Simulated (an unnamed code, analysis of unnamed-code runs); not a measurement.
# Does V_P go to the (001) surface of SrCd2P2?, part 3 of 3

Question: does neutral V_P prefer the (001) surface of SrCd2P2 or the inside, and by how much? The same defect is put at one site in each of several layers from the top towards the middle of one slab. Model: a cell of 40 host atoms with 1 P taken out.

unnamed code; plane-wave PAW DFT, PBE and LDA; a slab with vacuum, neutral defects.

So far. Step 2 (The clean slab): On a dense mesh the slab's energy differs by 17 meV an atom, so the supercells take one more k-point along each vector. Step 3 (Does the supercell reconstruct?): Atoms end at most 0.03 Å from the small cell's positions, so the small cell's structure is at least a local minimum.

## 5. Energies and states (continued)

Level of this step: plane-wave PAW DFT, PBE, periodic cell with vacuum; single point of a neutral defect in a slab on the structure relaxed with PBE (unnamed code).

From eigenstates.tsv, first k-point; energies on the run's zero. The participation number counts the atoms that a state is spread over, of 39; bands count from 0.

```
spin  band  energy (eV)  occupation  participation  largest share on  share
down   231        2.654        1.00           16.1               P37   0.15
down   232        2.655        1.00           16.1               P37   0.15
down   233        2.932        1.00           10.7               P29   0.16
down   234        2.932        1.00           10.8                P9   0.16
down   235        3.287        1.00           11.5                P7   0.13
down   236        3.288        1.00           11.5                P7   0.13
down   237        4.046        0.00           19.0               Cd6   0.08
down   238        4.195        0.00           27.9               Cd4   0.06
down   239        4.660        0.00           19.7              Cd25   0.09
down   240        4.660        0.00           19.4              Cd35   0.11
down   241        4.663        0.00           27.3              Cd34   0.08
  up   232        2.645        1.00           15.6               P37   0.15
  up   233        2.918        1.00           10.5               P29   0.17
  up   234        2.918        1.00           10.5                P9   0.16
  up   235        3.281        1.00           11.4                P7   0.14
  up   236        3.282        1.00           11.4                P7   0.14
  up   237        3.990        1.00           19.9               Cd6   0.08
  up   238        4.179        0.00           28.8               Cd4   0.06
  up   239        4.588        0.00           19.2              Sr31   0.09
  up   240        4.588        0.00           19.2              Cd35   0.09
  up   241        4.649        0.00           27.2              Cd34   0.09
  up   242        4.701        0.00           17.8               Cd6   0.14
```

Valence electrons by atom (Löwdin), nearest atoms first, with the excess over far atoms of the same element, which can also hold differences between inequivalent host sites (the log counts sites from 0):

```csv
atom,distance from the centre (Å),electrons,excess
Cd24,2.50,19.093,0.226
Cd14,2.51,19.091,0.224
Cd5,2.52,19.092,0.225
Cd4,2.61,18.973,0.105
Sr31,3.16,8.543,0.066
Sr21,3.16,8.543,0.066
Sr11,3.17,8.543,0.066
Cd6,4.29,18.870,0.003
```

The largest moments in the atoms' spheres: Cd24 0.05, Cd5 0.04, Cd14 0.04, P28 0.03, P38 0.03, P18 0.03 μB.

Against the clean slab and P (black phosphorus):

```
layer  depth (Å)  total moment (μB)  formation energy (eV)  against the deepest layer (eV)
    1       0.56                  1                   2.39                            0.22
    2       4.36                  1                   2.16                            0.00
```

## 6. The same structures under LDA

LDA on the same structures tests whether the order of the layers belongs to the functional.

Input file layer2_M1.point.lda/input.yaml:

```yaml
crystal:
  lattice:
    - [8.719044, 0.0, 0.0]
    - [4.359522, 7.550914, 0.0]
    - [0.0, 0.0, 26.0]
  atoms:
    - { symbol: Sr, position: [-0.00214071, 0.00112934, 0.35990153] }
    - { symbol: Sr, position: [-0.00166472, 0.00106886, 0.63695844] }
[... 1 atom line left out ...]
    - { symbol: Cd, position: [0.33139716, 0.3342599, 0.46966179] }
    - { symbol: Cd, position: [0.17450045, 0.17697364, 0.53887969] }
[... 8 atom lines left out ...]
    - { symbol: Cd, position: [0.17428462, 0.64912104, 0.53879002] }
[... 6 atom lines left out ...]
    - { symbol: Sr, position: [0.50286784, -0.00781271, 0.64024617] }
[... 2 atom lines left out ...]
    - { symbol: Cd, position: [0.6457756, 0.17720828, 0.53890522] }
[... 6 atom lines left out ...]
    - { symbol: Sr, position: [0.50297144, 0.50547111, 0.64019115] }
[... 7 atom lines left out ...]
    - { symbol: P, position: [0.66519939, 0.66766745, 0.71470153] }
basis:
  ecutwfc: 420
  xc_grid: 2
hamiltonian:
  xc: lda
kpoints:
  mp_grid: { grid: [3, 3, 1] }
magnetization:
  spin_polarized: true
  initial_magnetization: 1
  spin_locking: { lock_magnetization: hard }
scf:
  occupations: { method: fermi_dirac, width: 0.01 }
  max_iter: 100
output:
  forces: true
  eigenvalues: true
  eigenstates: { localisation: true }
  populations: true
checkpoint:
  write: "../layer2_M1.point.lda.run"
  compress: false
  write_wavefunctions: false
  write_every: 100000
```

Started as:

```sh
$ dft run input.yaml --threads 4 --pin off --max-ram 18841MiB --backend cpu --events-out ev --progress --plain --runs-dir out
```

Numbers of over 12 decimals in the logs are rounded to 6 here.

Log:

```text
[...]
Crystal: 39 atoms, lattice volume = 1711.756 Å³
Basis set: ecut = 420 eV, 33549 PW (Γ), exchange–correlation on 120×120×360 points (8 copies of the dense FFT grid, shifted against one another)
Bands: 286, of which v1, the nominal top of the filled ones, is band 238 counted from 1 (237 counted from 0)
Symmetry: 1 space group operations
[...]
k-points: 5 of 9 (time reversal used)
[...]
Starting moments: Σ|m| = 1 μB on 39 of 39 sites
[...]
SCF iter   1: F=—  HF=-168361.902240 eV  |F-HF|=—  |Δ(HF+E_count)|=         —  Δρ=1.63e-2 (↑1.63e-2 ↓1.58e-2)  dr2=5.55e1  dr2_m=1.38e-2  M=1.000 μB ∫|m|=1.000 μB  β_m=0.30  ethr=3.10e-3  ⟨swp⟩=11.3  Hψ=15803  notcnv=0  defer=209
[...]
atom  31  Sr     0.07150910     0.04220436     0.03555241
  [... 6 atoms left out ...]
  atom  38  P     -0.03160098    -0.01789365    -0.19225130
  [... 1 atom left out ...]
  max |Σ_I F_I| component: 6.94e-5 eV/Å
--- Band table (eV; the first three rows and the last of 10) ---
[...]
[... further k-points left out ...]
--- Löwdin populations: 39 sites ---
  site symbol       q [e]    m [muB]
     0     Sr      8.4905     0.0067
     1     Sr      8.4938     0.0036
  [... 1 atom left out ...]
     3     Cd     18.9923     0.0204
     4     Cd     19.1147     0.0934
     5     Cd     18.8943     0.0040
  [... 4 atoms left out ...]
    10     Sr      8.5531     0.0209
  [... 2 atoms left out ...]
    13     Cd     19.1134     0.0934
  [... 6 atoms left out ...]
    20     Sr      8.5530     0.0209
  [... 2 atoms left out ...]
    23     Cd     19.1153     0.0936
  [... 3 atoms left out ...]
    27      P      6.5062     0.0504
  [... 2 atoms left out ...]
    30     Sr      8.5531     0.0210
  [... 6 atoms left out ...]
    37      P      6.5062     0.0503
  [... 1 atom left out ...]
  spilling = 0.013726 (of n_electrons = 475.000000)
[key lines of the parts left out:]
SCF converged after 12 iterations
Magnetization: 1.0000 μB (238.0000 up, 237.0000 down)
Free energy (F): -168347.017010 eV
Fermi energy:    3.489623 (↑ 3.637783, ↓ 3.201157) eV
```

Wall time 5.2 min (4 threads of Arm Neoverse V2, shared host); peak memory 9.2 GiB; 21 min of CPU time.

Against the clean slab and P (black phosphorus):

| layer | depth (Å) | total moment (μB) | formation energy (eV) | against the deepest layer (eV) |
| --- | --- | --- | --- | --- |
| 1 | 0.56 | 1 | 2.63 | 0.31 |
| 2 | 4.36 | 1 | 2.32 | 0.00 |

The highest layer obtained now stands +0.31 eV from the deepest, against +0.22 eV before.

## 7. What came out

```yaml
highest_less_deepest_of_the_layers_obtained_pbe: 0.22 eV
layer_of_the_lowest_energy_pbe: 2
highest_less_deepest_of_the_layers_obtained_lda: 0.31 eV
layer_of_the_lowest_energy_lda: 2
```

What this shows: Under PBE V_P is 0.22 eV higher in layer 1 than in layer 2, 4.4 Å down, so of the sites run the one at the surface is the less favoured. The functionals give the same layer as lowest. The clean slab's gap at this sampling is 0.74 eV. Limits: neutral states alone; one site a layer, which need not be the same crystallographic site in every layer, at most four layers; one defect on one side of the slab, 8.7 Å from its images and with no dipole correction; the deepest layer of so thin a slab is not yet bulk, and the thickness was not varied; the in-plane lattice is the database's, not relaxed here; no adsorbates, no temperature.

[Logs are printed without paths, hosts, clocks, repeated set-up lines and the standing remarks that a program may print on its own settings, such as how far it seeks lower states.]

[Hosts, paths, dates, database ids (printed as entryN), source tags and the programs' standing remarks are cut or masked in the printed files.]

[Maps of the electrostatic potential energy from the unnamed code leave out the sawtooth potential of an applied field or a dipole correction, so their vacuum need not be flat.]
